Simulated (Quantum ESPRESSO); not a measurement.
# Tuning a hybrid functional on AlP, part 3 of 3

Aim: the gap of AlP for a series of mixing parameters, and the slope.

Quantum ESPRESSO 7.5; DFT PBE, scalar-relativistic, plane waves, PseudoDojo norm-conserving pseudopotentials, table sr-pbe-0.4.1-standard (the session's first sound run).

So far. Step 7 (Hybrid run, α = 0.2): At α = 0.2 the gap is 2.132 eV, +146 meV from α = 0.15.

The database entry behind the starting cell differs from later determinations by our own check (0.1 to 0.3 % short, probably kX units), so it need not match the best structure at ambient conditions.

## 8. Hybrid run, α = 0.25

Level of this step: DFT HSE-type hybrid, scalar-relativistic, plane waves, PseudoDojo norm-conserving pseudopotentials, table sr-pbe-0.4.1-standard (Quantum ESPRESSO).

Against step 7, at the same geometry, the exact exchange changes.

Input file scf.in:

```
&CONTROL
  calculation = 'scf'
  prefix      = 'x'
  outdir      = './tmp'
  pseudo_dir  = './pseudo'
  tprnfor     = .false.
  tstress     = .false.
/
&SYSTEM
  ibrav        = 0
  nat          = 2
  ntyp         = 2
  ecutwfc      = 44.0
  input_dft    = 'hse'
  occupations  = 'fixed'
  nbnd         = 6
  nqx1         = 3
  nqx2         = 3
  nqx3         = 3
  ecutfock     = 66
  exx_fraction = 0.25
/
&ELECTRONS
  conv_thr         = 1.0d-08
  mixing_beta      = 0.7
  electron_maxstep = 100
/
ATOMIC_SPECIES
 Al     26.9815  Al.upf
 P      30.9738  P.upf
CELL_PARAMETERS angstrom
     0.000000000    2.725500000    2.725500000
     2.725500000    0.000000000    2.725500000
     2.725500000    2.725500000    0.000000000
ATOMIC_POSITIONS crystal
 Al     0.000000000   0.000000000   0.000000000
 P      0.750000000   0.750000000   0.750000000
K_POINTS automatic
 6 6 6 0 0 0
```

The run is started by

```console
> OMP_NUM_THREADS=1 mpirun -n 8 pw.x -nk 8 -in scf.in > scf.out
```

The log of the run:

```text
[banner, memory and clock lines left out]
Program PWSCF v.7.5

     IMPORTANT: XC functional enforced from input :
     Exchange-correlation= HSE
                           (   1   4  12   4   0   0   0)
     EXX-fraction              =        0.25
     Any further DFT definition will be discarded
     Please, verify this is what you really want

     EXX fraction changed:   0.25
     Message from routine setup :
     BEWARE: nonlinear core correction is not consistent with hybrid XC
[...]
estimated scf accuracy    <          9.3E-10 Ry

     convergence has been achieved in   1 iterations

     Using ACE for calculation of exact exchange
     ACE projected onto     6 (nbndproj) and applied to     6 (nbnd) bands

!!   total energy              =     -18.33255175 Ry
     Harris-Foulkes estimate   =     -18.33255175 Ry
     est. exchange err (dexx)  =          2.4E-09 Ry
     - averaged Fock potential =       1.77244874 Ry
     + Fock energy (ACE)       =      -0.88622836 Ry

     EXX self-consistency reached

     XML data file, charge density, pseudopotentials, collected wavefunctions
```

It took 6 s on 8 MPI ranks of AMD EPYC 9B14 (Zen 4), shared host; peak memory 0.2 GiB.

At α = 0.25 the gap is 2.279 eV, +148 meV from α = 0.2.

## 9. Hybrid run, α = 0.3

The geometry of step 8 again, with the exact exchange changed.

scf.in: that of step 8 with these lines changed.

```diff
@@ -20,3 +20,3 @@
   ecutfock     = 66
-  exx_fraction = 0.25
+  exx_fraction = 0.3
 /
```

The log of the run:

```text
[banner, memory and clock lines left out]
Program PWSCF v.7.5

     IMPORTANT: XC functional enforced from input :
     Exchange-correlation= HSE
                           (   1   4  12   4   0   0   0)
     EXX-fraction              =        0.25
     Any further DFT definition will be discarded
     Please, verify this is what you really want

     EXX fraction changed:   0.30
     Message from routine setup :
     BEWARE: nonlinear core correction is not consistent with hybrid XC
[...]
estimated scf accuracy    <          8.2E-10 Ry

     convergence has been achieved in   1 iterations

     Using ACE for calculation of exact exchange
     ACE projected onto     6 (nbndproj) and applied to     6 (nbnd) bands

!!   total energy              =     -18.28426747 Ry
     Harris-Foulkes estimate   =     -18.28426747 Ry
     est. exchange err (dexx)  =          6.8E-09 Ry
     - averaged Fock potential =       2.12877278 Ry
     + Fock energy (ACE)       =      -1.06439193 Ry

     EXX self-consistency reached

     XML data file, charge density, pseudopotentials, collected wavefunctions
```

Elapsed: 6.1 s, on 8 MPI ranks; peak memory 0.2 GiB; 47 s of CPU time.

At α = 0.3 the gap is 2.429 eV, +150 meV from α = 0.25.

## 10. Hybrid run, α = 0.35

The geometry of step 9 again, with the exact exchange changed.

scf.in: that of step 9 with these lines changed.

```diff
@@ -20,3 +20,3 @@
   ecutfock     = 66
-  exx_fraction = 0.3
+  exx_fraction = 0.35
 /
```

The log of the run:

```text
[banner, memory and clock lines left out]
Program PWSCF v.7.5

     IMPORTANT: XC functional enforced from input :
     Exchange-correlation= HSE
                           (   1   4  12   4   0   0   0)
     EXX-fraction              =        0.25
     Any further DFT definition will be discarded
     Please, verify this is what you really want

     EXX fraction changed:   0.35
     Message from routine setup :
     BEWARE: nonlinear core correction is not consistent with hybrid XC
[...]
estimated scf accuracy    <          3.7E-10 Ry

     convergence has been achieved in   1 iterations

     Using ACE for calculation of exact exchange
     ACE projected onto     6 (nbndproj) and applied to     6 (nbnd) bands

!!   total energy              =     -18.23612600 Ry
     Harris-Foulkes estimate   =     -18.23612600 Ry
     est. exchange err (dexx)  =          4.7E-09 Ry
     - averaged Fock potential =       2.48569153 Ry
     + Fock energy (ACE)       =      -1.24284437 Ry

     EXX self-consistency reached

     XML data file, charge density, pseudopotentials, collected wavefunctions
```

Wall time 6.7 s (8 MPI ranks); peak memory 0.19 GiB; 52 s of CPU time.

At α = 0.35 the gap is 2.581 eV, +152 meV from α = 0.3.

## 11. Hybrid run, α = 0.4

Against step 10, at the same geometry, the exact exchange changes.

scf.in: that of step 10 with these lines changed.

```diff
@@ -20,3 +20,3 @@
   ecutfock     = 66
-  exx_fraction = 0.35
+  exx_fraction = 0.4
 /
```

The log of the run:

```text
[banner, memory and clock lines left out]
Program PWSCF v.7.5

     IMPORTANT: XC functional enforced from input :
     Exchange-correlation= HSE
                           (   1   4  12   4   0   0   0)
     EXX-fraction              =        0.25
     Any further DFT definition will be discarded
     Please, verify this is what you really want

     EXX fraction changed:   0.40
     Message from routine setup :
     BEWARE: nonlinear core correction is not consistent with hybrid XC
[...]
estimated scf accuracy    <          8.8E-10 Ry

     convergence has been achieved in   1 iterations

     Using ACE for calculation of exact exchange
     ACE projected onto     6 (nbndproj) and applied to     6 (nbnd) bands

!!   total energy              =     -18.18812403 Ry
     Harris-Foulkes estimate   =     -18.18812403 Ry
     est. exchange err (dexx)  =          9.0E-09 Ry
     - averaged Fock potential =       2.84316764 Ry
     + Fock energy (ACE)       =      -1.42158177 Ry

     EXX self-consistency reached

     XML data file, charge density, pseudopotentials, collected wavefunctions
```

It took 6.7 s on 8 MPI ranks; peak memory 0.19 GiB.

At α = 0.4 the gap is 2.736 eV, +154 meV from α = 0.35.

## 12. Hybrid run, α = 0.45

Against step 11, at the same geometry, the exact exchange changes.

scf.in: that of step 11 with these lines changed.

```diff
@@ -20,3 +20,3 @@
   ecutfock     = 66
-  exx_fraction = 0.4
+  exx_fraction = 0.45
 /
```

The log of the run:

```text
[banner, memory and clock lines left out]
Program PWSCF v.7.5

     IMPORTANT: XC functional enforced from input :
     Exchange-correlation= HSE
                           (   1   4  12   4   0   0   0)
     EXX-fraction              =        0.25
     Any further DFT definition will be discarded
     Please, verify this is what you really want

     EXX fraction changed:   0.45
     Message from routine setup :
     BEWARE: nonlinear core correction is not consistent with hybrid XC
[...]
estimated scf accuracy    <          2.0E-10 Ry

     convergence has been achieved in   1 iterations

     Using ACE for calculation of exact exchange
     ACE projected onto     6 (nbndproj) and applied to     6 (nbnd) bands

!!   total energy              =     -18.14025837 Ry
     Harris-Foulkes estimate   =     -18.14025837 Ry
     est. exchange err (dexx)  =          4.3E-09 Ry
     - averaged Fock potential =       3.20120513 Ry
     + Fock energy (ACE)       =      -1.60060157 Ry

     EXX self-consistency reached

     XML data file, charge density, pseudopotentials, collected wavefunctions
```

Elapsed: 7.3 s, on 8 MPI ranks; peak memory 0.2 GiB.

At α = 0.45 the gap is 2.892 eV, +156 meV from α = 0.4.

## 13. Outcome

```json
{"α = 0.01": "gap 1.591 eV", "α = 0.05": "gap 1.702 eV", "α = 0.1": "gap 1.843 eV", "α = 0.15": "gap 1.986 eV", "α = 0.2": "gap 2.132 eV", "α = 0.25": "gap 2.279 eV", "α = 0.3": "gap 2.429 eV", "α = 0.35": "gap 2.581 eV", "α = 0.4": "gap 2.736 eV", "α = 0.45": "gap 2.892 eV"}
```

**Reading.** The gap grows almost linearly with the share α of exact exchange: E_g = 1.55 eV + 2.96 eV · α, with a largest miss of 12 meV. The exchange is screened beyond 1/ω with ω = 0.106 per bohr, so only its short-range part is mixed in. The gap is read on the 6×6×6 mesh, with exchange summed on 3×3×3 points; an extremum off the mesh would lower it, and a coarse exchange sum shifts gap and slope. Total energies of these runs are not comparable with the semilocal one. The pseudopotentials and their core corrections were made with PBE.

[Launcher and loader lines and one remark on files are left out of these logs.]

[Logs are printed without paths, hosts, clocks, repeated set-up lines and the standing remarks that a program may print on its own settings, such as how far it seeks lower states.]

[Hosts, paths, dates, database ids (printed as entryN), source tags and the programs' standing remarks are cut or masked in the printed files.]
